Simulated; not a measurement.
# Al_Ge (−1) in a 48-atom cell of ThGeO4 (I4_1/amd), part 2 of 2

Aim: the structure, spin and electronic states of Al_Ge in ThGeO4 (I4_1/amd) with charge −1. The model is a cell of 48 host atoms with 1 Ge taken out and 1 Al put in.

Plane-wave PAW DFT, PBEsol; relaxation and single points of a defect supercell at fixed charge in a uniform background.

So far: Set-up; Relaxation, PBEsol.

## 3. Single point on the relaxed structure

Level of this step: plane-wave PAW DFT, PBEsol; single point of a charged defect supercell on the structure relaxed with PBEsol.

This run also reports how far each state near the gap is spread.

qm1.point/input.yaml

```yaml
crystal:
  checkpoint: "../qm1.relax.run"
  host: checkpoint
total_charge: -1
basis:
  ecutwfc: 420
  xc_grid: 2
hamiltonian:
  xc: pbesol
kpoints:
  mp_grid: { grid: [1, 1, 1] }
scf:
  occupations: { method: fixed }
  max_iter: 80
output:
  forces: true
  eigenvalues: true
  charged_corrections:
    epsilon: [3.93, 3.93, 4.27]
    static_epsilon: [14.55, 14.55, 13.71]
    defect_position: [0.5, 0.5, 0.5]
  eigenstates: { localisation: true }
  populations: true
  band_densities: [{ bands: [v1, v1] }, { bands: [c1, c1] }]
  write_density: true
  write_potential: true
  volumetric_format: npy
checkpoint:
  read: "../qm1.relax.run"
  write: "../qm1.point.run"
  compress: false
  write_wavefunctions: false
  write_every: 100000
```

Launch:

```console
$ dft run input.yaml --threads 4 --pin off --max-ram 7536MiB --backend cpu --events-out ev --progress --plain --runs-dir out
```

Numbers of over 12 decimals in the logs are rounded to 6 here.

Output:

```text
[...]
crystal.checkpoint: the structure is that of <dir>, a `relax` run, at its step 6: its result, under pbesol at a charge of -1 e; 48 atoms read, 0 with a starting moment; crystal.structure_sha256 for this input is
Th: projections on atomic orbitals take those of the free atom [Xe 4f14 5d10] 5f0 6s2 6p6 6d2 7s2, of charge +0.00 (hamiltonian.pseudopotentials.projection_atoms); [...]
[...]
Crystal: 48 atoms, lattice volume = 684.155 Å³
Basis set: ecut = 420 eV, 13357 PW (Γ), exchange–correlation on 144×144×144 points (8 copies of the dense FFT grid, shifted against one another)
Bands: 243, of which v1, the nominal top of the filled ones, is band 195 counted from 1 (194 counted from 0)
Symmetry: 1 space group operations
[...]
k-points: 1
[...]
SCF iter   1: F=—  HF=-152742.235267 eV  |F-HF|=—  |Δ(HF+E_count)|=         —  Δρ=3.15e-6  dr2=7.57e-8  ethr=6.14e-11  ⟨swp⟩=3.0  Hψ=597  notcnv=0
[...]
SCF iter   2: F=-152742.235267 eV  HF=-152742.235267 eV  |F-HF|=2.70e-8  |Δ(HF+E_count)|=   3.26e-8  Δρ=1.92e-6  dr2=3.25e-8  ethr=1.94e-11  ⟨swp⟩=8.0  Hψ=1346  notcnv=0
SCF 1 converged in 2 iterations: F = -152742.235267 eV  dr2 = 3.25e-8
[...]
SCF converged after 2 iterations
Free energy (F): -152742.235267 eV
[...]
Internal energy: -152742.235267 eV  (E = F + TS)
E sigma→0 (E₀):  -152742.235267 eV
Fermi energy:    7.723853 eV
[...]
--- Forces (eV/Å), atoms counted from 1 ---
  atom   1  Th    -0.00114146     0.00116487     0.00175944
  atom   2  Th    -0.00164165     0.00507572    -0.00078509
  [... 1 atom left out ...]
  atom   4  Th     0.00340314    -0.00339450    -0.00152397
  [... 10 atoms left out ...]
  atom  15  Al     0.00113797     0.00046798    -0.00282723
  [... 3 atoms left out ...]
  atom  19  O      0.00101824    -0.00382402    -0.00324853
  [... 1 atom left out ...]
  atom  21  O     -0.00135442     0.00121215    -0.00014215
  [... 8 atoms left out ...]
  atom  30  O      0.00037544     0.00190945    -0.00378715
  [... 3 atoms left out ...]
  atom  34  O     -0.00223957     0.00055111     0.00535635
  [... 5 atoms left out ...]
  atom  40  O     -0.00034664    -0.00001876     0.00051146
  [... 2 atoms left out ...]
  atom  43  O     -0.00020770     0.00285610     0.00017418
  [... 3 atoms left out ...]
  atom  47  O      0.00461727     0.00008704     0.00275854
  [... 1 atom left out ...]
  max |Σ_I F_I| component: 1.16e-5 eV/Å
[...]
F Makov-Payne    = n/a  (the rows are of the electrons' constant alone; dft place-levels tells what screens the charge)
[...]
--- Band table (eV) ---
[...]
--- Löwdin populations: 48 sites ---
  site symbol       q [e]
     0     Th     10.8432
     1     Th     10.8327
  [... 1 atom left out ...]
     3     Th     10.8328
  [... 10 atoms left out ...]
    14     Al      1.8188
  [... 3 atoms left out ...]
    18      O      6.6428
  [... 1 atom left out ...]
    20      O      6.6214
  [... 8 atoms left out ...]
    29      O      6.6428
  [... 3 atoms left out ...]
    33      O      6.6429
  [... 5 atoms left out ...]
    39      O      6.6214
  [... 2 atoms left out ...]
    42      O      6.6213
  [... 3 atoms left out ...]
    46      O      6.6427
  [... 1 atom left out ...]
  spilling = 0.004086 (of n_electrons = 390.000000)
--- Band densities, each state counted as filled ---
  window                                       electrons  max residual (eV)  cut levels
  bands: [v1, v1]                               2.000000             3.3e-9           1
  bands: [c1, c1]                               2.000000             7.9e-5           0
```

The job ended after 5.1 s (4 threads of Arm Neoverse V1, shared host; peak memory 0.91 GiB; 17 s of CPU time).

From eigenstates.tsv, first k-point; energies on the run's zero. The participation number counts the atoms that a state is spread over, of 48; bands count from 0.

```
spin  band  energy (eV)  occupation  participation  largest share on  share
both   189        7.332        2.00           12.8               O36   0.13
both   190        7.366        2.00           17.2               O18   0.09
both   191        7.366        2.00           17.2               O35   0.09
both   192        7.492        2.00           10.1               O19   0.15
both   193        7.724        2.00           15.9               O34   0.12
both   194        7.724        2.00           15.9               O19   0.12
both   195       11.537        0.00           43.8              Ge16   0.04
both   196       12.595        0.00           12.8               Th3   0.15
both   197       12.668        0.00           13.7               Th3   0.12
both   198       12.668        0.00           13.7               Th3   0.12
both   199       12.688        0.00           24.4               Th1   0.10
```

Under PBEsol at the zone centre alone, the highest filled state is spread over 16 of 48 atoms, and the lowest empty one, 3.81 eV above it, is spread over 44 of 48 atoms.

Löwdin populations of the atoms near the centre, and their excess over far atoms of the same element, which can also hold differences between inequivalent host sites (the log counts sites from 0):

| atom | distance from the centre (Å) | electrons | excess |
| --- | --- | --- | --- |
| Al15 | 0.01 | 1.819 | - |
| O34 | 1.78 | 6.643 | 0.017 |
| O47 | 1.78 | 6.643 | 0.017 |
| O19 | 1.79 | 6.643 | 0.017 |
| O30 | 1.79 | 6.643 | 0.017 |
| Th4 | 3.21 | 10.833 | -0.010 |
| Th2 | 3.22 | 10.833 | -0.011 |
| O40 | 3.63 | 6.621 | -0.005 |

Smooth density of the highest filled band in the ac plane at fractional y = 0.500, through the centre, with atoms of Th and Al and O within 0.45 Å of it.

Values in Å⁻³, 13 rows by 16 columns, each cell a mean:
```
0.01 0.01 0.00 0.00 0.00 0.00 0.00 0.00 0.00 0.00 0.00 0.00 0.00 0.00 0.00 0.00
0.01 0.03 0.01 0.00 0.00 0.00 0.00 0.00 0.00 0.00 0.00 0.00 0.00 0.00 0.00 0.00
0.00 0.00 0.01 0.01 0.00 0.00 0.00 0.00 0.00 0.00 0.00 0.00 0.00 0.00 0.00 0.00
0.00 0.00 0.00 0.00 0.00 0.00 0.00 0.00 0.00 0.00 0.00 0.00 0.00 0.00 0.00 0.00
0.00 0.00 0.00 0.00 0.00 0.00 0.00 0.00 0.00 0.00 0.00 0.00 0.00 0.00 0.00 0.00
0.00 0.00 0.00 0.00 0.02 0.04 0.00 0.00 0.00 0.00 0.00 0.00 0.00 0.00 0.00 0.00
0.00 0.00 0.00 0.00 0.06 0.11 0.02 0.00 0.00 0.00 0.00 0.00 0.00 0.01 0.03 0.01
0.00 0.00 0.00 0.00 0.01 0.03 0.01 0.00 0.00 0.01 0.02 0.01 0.00 0.01 0.01 0.01
0.00 0.00 0.00 0.00 0.00 0.00 0.00 0.00 0.00 0.00 0.08 0.07 0.00 0.00 0.00 0.00
0.00 0.00 0.00 0.00 0.00 0.00 0.00 0.00 0.00 0.00 0.02 0.07 0.01 0.00 0.00 0.00
0.00 0.00 0.00 0.00 0.00 0.00 0.00 0.00 0.00 0.00 0.00 0.00 0.00 0.00 0.00 0.00
0.00 0.00 0.00 0.00 0.00 0.00 0.00 0.00 0.00 0.00 0.00 0.00 0.00 0.00 0.00 0.00
0.00 0.00 0.00 0.00 0.00 0.00 0.00 0.00 0.00 0.00 0.00 0.00 0.00 0.00 0.00 0.00
```
Columns run along a (9.7 Å), rows up along c (10.2 Å). Atoms in or near the plane, at fractional coordinates: Th at (0.50, 0.00), Al at (0.50, 0.50), O at (0.12, 0.88), O at (0.32, 0.50), O at (0.87, 0.45), O at (0.68, 0.32).

Smooth density of the lowest empty band in the ac plane at fractional y = 0.500, through the centre, with atoms of Th and Al and O within 0.45 Å of it.

Values in units of 1e-2 Å⁻³, 13 rows by 16 columns, each cell a mean:
```
0.0 0.2 0.6 0.7 0.1 0.0 0.2 0.7 1.2 1.0 0.1 0.1 0.1 0.0 0.0 0.0
0.1 1.3 1.3 0.4 0.3 0.1 0.1 0.2 0.2 0.4 0.1 0.0 0.0 0.0 0.1 0.1
0.2 0.2 0.7 0.1 0.2 0.2 0.1 0.2 0.3 0.1 0.0 0.0 0.1 0.2 0.2 0.2
0.2 0.2 0.1 0.0 0.1 0.2 0.2 0.2 0.2 0.1 0.0 0.1 0.3 0.4 0.3 0.2
0.1 0.3 0.2 0.1 0.0 0.1 0.2 0.2 0.2 0.2 0.2 0.3 0.6 0.8 0.4 0.1
0.0 0.2 0.3 0.1 0.1 0.1 0.1 0.1 0.2 0.2 0.2 0.2 0.2 0.3 0.2 0.0
0.0 0.0 0.3 0.1 0.3 0.6 0.1 0.1 0.1 0.1 0.1 0.1 0.0 1.1 1.7 0.1
0.0 0.1 0.1 0.1 0.1 0.1 0.0 0.1 0.1 0.0 0.0 0.0 0.0 0.1 0.6 0.1
0.1 0.0 0.0 0.2 0.5 0.3 0.1 0.1 0.1 0.0 0.4 0.3 0.0 0.1 0.1 0.1
0.2 0.1 0.0 0.1 0.5 0.6 0.4 0.2 0.2 0.1 0.1 0.3 0.0 0.2 0.3 0.2
0.2 0.2 0.1 0.0 0.2 0.5 0.6 0.4 0.3 0.3 0.2 0.1 0.1 0.2 0.3 0.2
0.0 0.2 0.3 0.2 0.0 0.1 0.5 0.3 0.3 0.5 0.5 0.5 0.3 0.2 0.1 0.0
0.0 0.3 0.6 0.3 0.1 0.0 0.7 1.4 0.9 0.6 0.6 0.5 0.3 0.1 0.1 0.0
```
Columns run along a (9.7 Å), rows up along c (10.2 Å). Atoms in or near the plane, at fractional coordinates: Th at (0.50, 0.00), Al at (0.50, 0.50), O at (0.12, 0.88), O at (0.32, 0.50), O at (0.87, 0.45), O at (0.68, 0.32).

Electrostatic potential energy in the ac plane at fractional y = 0.500, through the centre, with atoms of Th and Al and O within 0.45 Å of it. With pseudopotentials it is smooth inside the atoms' cores, unlike the true potential.

Values in eV, 13 rows by 16 columns, each cell a mean:
```
  9   4   3   8  12  11   0 -27 -37 -33  -1   4  -9   6   8   8
 10 -17 -11   5  11  13  12   6  -6  -9   3  11  11  12  13  13
 14   7  -2  10  12  14  14  14  12  11  11  12  13  14  14  14
 14  14  13  13  13  13  14  14  14  14  14  13  12  12  14  14
 13  13  13  13  13  12   9  10  13  14  14  12   8   6  10  13
 10   9  10  10  -8  -2  -1  -5  -1   9  13  13   9   2   5  10
  7  -1  -3   4 -17 -33  -8  -2   2  -3  10  13  12  -7 -17   6
 10   0 -14  -7   6   3   7   6  -2  -2   2  12  13  11  -4   6
 13  10   4   0   5  11  14  14  13   6 -28 -22   9  13  14  14
 14  14  11  -4   4  12  13  14  14  14   3 -15   3  12  13  14
 14  14  14   7   2   9   8   9  12  13  12   8   4   5  10  13
 13  13  13  14  12   5 -13 -20  -6   8  12   8  -3 -12  -2   9
 10  10  10  12  13   6 -23 -37 -36 -16   8   8   4  -4  -5   5
```
Columns run along a (9.7 Å; values clipped at the 3rd and 97th percentile), rows up along c (10.2 Å). Atoms in or near the plane, at fractional coordinates: Th at (0.50, 0.00), Al at (0.50, 0.50), O at (0.12, 0.88), O at (0.32, 0.50), O at (0.87, 0.45), O at (0.68, 0.32).

From the caveats of place-levels on the PBEsol run of this state at the zone centre alone, each cut to its opening words:

- charge −1: it parts from the run at its places by a charge that spreads by about 3.3 Å along one vector (1.4 Å or more is wide), by its potential at epsilon [3.93, 3.93, [...]
- charge −1: its only k-point is the zone centre, where a defect's energies can be off by tenths of an eV or more
- charge −1: its alignment with the host at atomic sites is doubtful: the cell is too small to show whether the defect's potential has decayed: take a larger one

## 4. What came out

```
charge                                                                 : −1
total moment                                                           : none, the run has no spin polarisation
energy gained in the first finished relaxation of this state as set up : 3.09 eV, from the randomly displaced start
largest displacement from the ideal sites                              : 0.05 Å
neighbours of Al15                                                     : O 1.78, O 1.78, O 1.78, O 1.78, Th 3.21, Th 3.21 Å
move of Al15 off its site                                              : 0.00 Å
highest filled state at the first k-point                              : spread over 16 of 48 atoms
lowest empty state at the first k-point                                : 3.81 eV above it, spread over 44 of 48 atoms
```

At charge −1 the cell relaxes by 3.09 eV from its start (a figure that depends in part on that start) in its first finished relaxation; after the last one (PBEsol) atoms stand up to 0.05 Å from the ideal sites; at the first k-point the highest filled state is spread over 16 of 48 atoms and the lowest empty one lies 3.81 eV above it. place-levels (PBEsol) holds charge −1 at 0 μB, and puts (0/−1) at 0.16 eV above the valence top, with a gap of 3.90 eV. The energy fell by 3.088 eV from the randomly displaced start; against the sites as typed, Th2 ends farthest off, by 0.05 Å, once the mean shift is taken out. Against a neutral run at the same places, place-levels reads the difference in charge as wide (3.32 Å where it is widest against the cell, wide from 1.40 Å); the carrier so read can be that of either run. Limits: sampling at the zone centre alone can move energies of charged and open-shell states by tenths of an eV or more in cells of this size; PBEsol makes the gap too small and tends to spread out bound carriers; spin–orbit coupling, which can matter with heavy atoms, is left out.

[Logs are printed without paths, hosts, clocks, repeated set-up lines and the standing remarks that a program may print on its own settings, such as how far it seeks lower states.]

[Hosts, paths, dates, database ids (printed as entryN), source tags and the programs' standing remarks are cut or masked in the printed files.]

[A defect's name tells the site on which it was built; relaxed atoms can leave that site.]

[For some hosts the program warned that the k-mesh of the response run may be too coarse for force constants and the static dielectric constant; such warnings are not shown here.]
